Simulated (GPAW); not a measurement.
# Bands by layer and vacuum level of trilayer T-ZrS2, part 4 of 4

How far below the vacuum do the levels of trilayer T-ZrS2 lie, and where along the normal do they sit?

GPAW 26.7.0; DFT, PBEsol, PAW datasets of GPAW, plane waves, scalar-relativistic.

So far, gap on the k-mesh (eV): step 2 (the crystal that the slab is cut from) 0.727.

### 4. Layer-resolved bands, DOS and potential (continued)

Peaks of A(k,E) at the labelled points: for each region the eleven nearest the zero at most, each over 6 % of that point's highest, and the highest may be left out; weight and spread sum the levels within three half widths or 0.3 eV, so near peaks share levels. Peaks of the spectral function, the first 40 of 49 rows:

```
point  weight on  E (eV)  A (1/eV)  weight near the peak  rms spread of levels (eV)
    K      total   -3.43     11.96                     9                      0.122
    K      total   -1.91     10.96                     9                      0.169
    K      total    2.35     5.334                     3                      0.034
    K        top   -3.39     2.504                 1.809                      0.106
    K        top   -1.91     2.448                 1.914                      0.148
    K        top    2.35     1.439                 0.811                      0.029
    K     middle   -3.47     3.664                 2.735                      0.135
    K     middle   -1.89     2.775                  2.38                      0.193
    K     middle    2.35     1.705                 0.977                      0.042
    Γ      total   -4.35     2.239                     2                       0.19
    Γ      total   -4.01     2.496                     3                      0.338
    Γ      total   -3.55     2.565                     2                      0.223
    Γ      total   -2.73     9.808                     6                      0.012
    Γ      total   -1.55     2.275                     1                          0
    Γ      total   -0.87     2.599                     1                          0
    Γ      total   -0.07     10.52                     7                      0.067
    Γ      total    1.59     9.902                     6                      0.011
    Γ      total    2.57     4.025                     3                      0.128
    Γ        top   -3.99     0.721                 0.715                      0.298
    Γ        top   -3.55      0.61                 0.568                      0.219
    Γ        top   -2.73     2.318                 1.418                      0.011
    Γ        top   -1.55     0.467                 0.192                          0
    Γ        top   -0.87     0.681                 0.307                          0
    Γ        top   -0.07      1.94                 1.257                      0.063
    Γ        top    1.59     2.694                 1.649                       0.01
    Γ        top    2.55     0.916                  0.62                      0.112
    Γ     middle   -4.37     0.707                 0.403                      0.084
    Γ     middle   -3.55     0.798                 0.373                      0.103
    Γ     middle   -2.73     3.153                 1.942                      0.015
    Γ     middle   -1.55     0.635                 0.285                          0
    Γ     middle   -0.09     3.241                 2.212                      0.072
    Γ     middle    1.59      3.24                 1.977                      0.014
    Γ     middle    2.69     1.062                 0.824                      0.153
    M      total   -4.49      4.83                     3                      0.038
    M      total   -2.47     8.918                     8                      0.218
    M      total   -1.65     3.214                     3                      0.234
    M      total   -0.97     6.255                     5                      0.142
    M      total    1.01     4.547                     3                      0.063
    M        top   -4.49      1.01                  0.62                      0.032
    M        top   -2.49     1.989                 1.778                      0.215
```

The planar mean, electrostatic potential oscillates, so the rows of the table below give means over windows of 1 Å about each position, cut where the curve ends. Its maxima inside the range that stand out by 2 % of the span (Å: eV): 8.1: -5.61, 9.7: -5.64, 11.8: 5.69, 14.0: -5.58, 15.7: -5.58, 17.8: 5.69, 19.9: -5.64, 21.5: -5.61. Its minima: 7.5: -13.2, 9.0: -16.8, 10.4: -13.3, 13.4: -13.1, 14.8: -16.9, 16.2: -13.1, 19.3: -13.3, 20.6: -16.8, 22.1: -13.2.

From the valence-band maximum. Planar mean, electrostatic potential against z; means over each step:

z (Å), planar mean, electrostatic potential (eV) and a bar from the least value:
```
        0        6.3 ##############################
        1        6.3 ##############################
        2        6.3 ##############################
        3        6.3 ##############################
        4        6.3 ##############################
        5        6.3 ##############################
        6        5.9 #############################
        7       -2.6 #################
        8       -8.5 ########
        9      -13.6 
       10       -8.8 #######
       11       -1.2 ###################
       12        5.2 ############################
       13       -5.2 #############
       14       -8.3 ########
       15      -13.0 #
       16       -9.3 #######
       17        1.2 ######################
       18        4.9 ############################
       19       -7.2 ##########
       20       -8.8 #######
       21      -11.8 ###
       22       -9.3 #######
       23        3.0 #########################
       24        6.2 ##############################
       25        6.3 ##############################
       26        6.3 ##############################
       27        6.3 ##############################
       28        6.3 ##############################
       29        6.3 ##############################
```

The DOS has structure finer than the step of the table below, so its rows give means over 0.5 eV, whole bins alone (the curve runs from -13.9 to 4.16 eV). Peaks (eV: height): -11.34: 18.2, -3.34: 13.2, -2.44: 17.6, -1.24: 11.4, 1.86: 7.98, 3.56: 12.8.

The DOS by E, zero at the valence-band maximum; means over each step:

```
E (eV)  DOS (states/eV/cell)
 -13.5                     0
 -13.0                0.0274
 -12.5                  1.47
 -12.0                  3.99
 -11.5                  14.9
 -11.0                  3.66
 -10.5                9.0e-5
 -10.0                     0
  -9.5                     0
  -9.0                     0
  -8.5                     0
  -8.0                     0
  -7.5                     0
  -7.0                     0
  -6.5                     0
  -6.0                     0
  -5.5                     0
  -5.0               0.00190
  -4.5                  1.77
  -4.0                  6.09
  -3.5                  9.59
  -3.0                  8.55
  -2.5                  14.1
  -2.0                  10.1
  -1.5                  7.02
  -1.0                  8.90
  -0.5                  4.79
   0.0                  1.11
   0.5               0.00625
   1.0                  1.77
   1.5                  5.45
   2.0                  5.77
   2.5                  4.37
   3.0                  7.37
   3.5                  10.6
```

Electrostatic potential energy averaged over the atom's compensation charge by atom:

```csv
atom,electrostatic potential energy averaged over the atom's compensation charge (eV)
S1,-186
Zr2,-98
S3,-186
S4,-186
Zr5,-98
S6,-186
S7,-186
Zr8,-98
S9,-186
```

States with weight above 0.08 nearest the zero at K of the zone, within the window kept, -4.5 to 2.9 eV (levels that the program groups as degenerate share a row):

| E (eV) | weight, total | weight, top | weight, middle |
| --- | --- | --- | --- |
| -3.13 | 1.00 | 0.19 | 0.41 |
| -2.02 | 2.00 | 0.38 | 0.70 |
| -1.92 | 2.00 | 0.66 | 0.06 |
| -1.90 | 1.00 | 0.16 | 0.42 |
| -1.81 | 2.00 | 0.33 | 0.74 |
| -1.67 | 1.00 | 0.27 | 0.01 |
| -1.46 | 1.00 | 0.12 | 0.45 |
| 2.30 | 1.00 | 0.20 | 0.47 |
| 2.35 | 1.00 | 0.41 | 0.00 |
| 2.39 | 1.00 | 0.20 | 0.50 |

States with weight above 0.08 nearest the zero at Γ of the zone, within the window kept, -4.5 to 2.9 eV (levels that the program groups as degenerate share a row):

```csv
E (eV),"weight, total","weight, top","weight, middle"
-1.55,1.00,0.19,0.28
-0.88,1.00,0.31,0.05
-0.20,1.00,0.16,0.37
-0.11,2.00,0.24,1.04
-0.05,2.00,0.55,0.00
0.00,2.00,0.31,0.80
1.57,2.00,0.43,0.95
1.59,2.00,0.82,0.00
1.60,2.00,0.40,1.03
2.41,1.00,0.20,0.33
```

States with weight above 0.08 nearest the zero at M of the zone, within the window kept, -4.5 to 2.9 eV (levels that the program groups as degenerate share a row):

```csv
E (eV),"weight, total","weight, top","weight, middle"
-2.30,1.00,0.07,0.46
-1.66,1.00,0.20,0.32
-1.25,1.00,0.31,0.04
-1.11,1.00,0.14,0.48
-0.99,1.00,0.29,0.00
-0.90,1.00,0.14,0.45
-0.86,1.00,0.16,0.37
0.92,1.00,0.20,0.40
1.01,1.00,0.34,0.01
1.07,1.00,0.15,0.44
```

The largest force component on a free atom is 0.018 eV/Å, so the atoms are at rest for these settings too.

### 5. Outcome

```json
{
  "ionisation potential": "6.35 eV",
  "electron affinity (Kohn–Sham)": "5.43 eV"
}
```

**Reading.** The valence top of trilayer T-ZrS2 lies 6.35 eV below the vacuum and the lowest empty level 5.43 eV. The gap on the path is indirect, from Γ to M. The scalar-relativistic gap is 0.19 eV wider than in the crystal as given, the usual direction, since the bands that disperse along the stacking narrow in few sheets; relaxation of the sheet may add to it. The in-plane lattice is the parent's, not this functional's own, and band edges are sensitive to such strain. The affinity uses the Kohn–Sham gap, which is too small, so the true affinity is lower and the true ionisation potential usually higher.

Wall times of the underlying runs (GPAW, PBEsol, ZrS2, cutoff 420 eV), all on 4 MPI ranks of Intel Xeon Platinum 8488C (Sapphire Rapids), shared host:

| run | atoms | k-mesh | wall time |
| --- | --- | --- | --- |
| SCF | 3 | 6×6×4 | 8.4 s |
| relaxation | 9 | 6×6×1 | 2.4 min |
| SCF and bands | 9 | 12×12×1 | 4.5 min |

[Logs are printed without paths, hosts, clocks, repeated set-up lines and the standing remarks that a program may print on its own settings, such as how far it seeks lower states.]

[Hosts, paths, dates, database ids (printed as entryN), source tags and the programs' standing remarks are cut or masked in the printed files.]

[Maps of the electrostatic potential energy from the unnamed code leave out the sawtooth potential of an applied field or a dipole correction, so their vacuum need not be flat; work functions include it.]
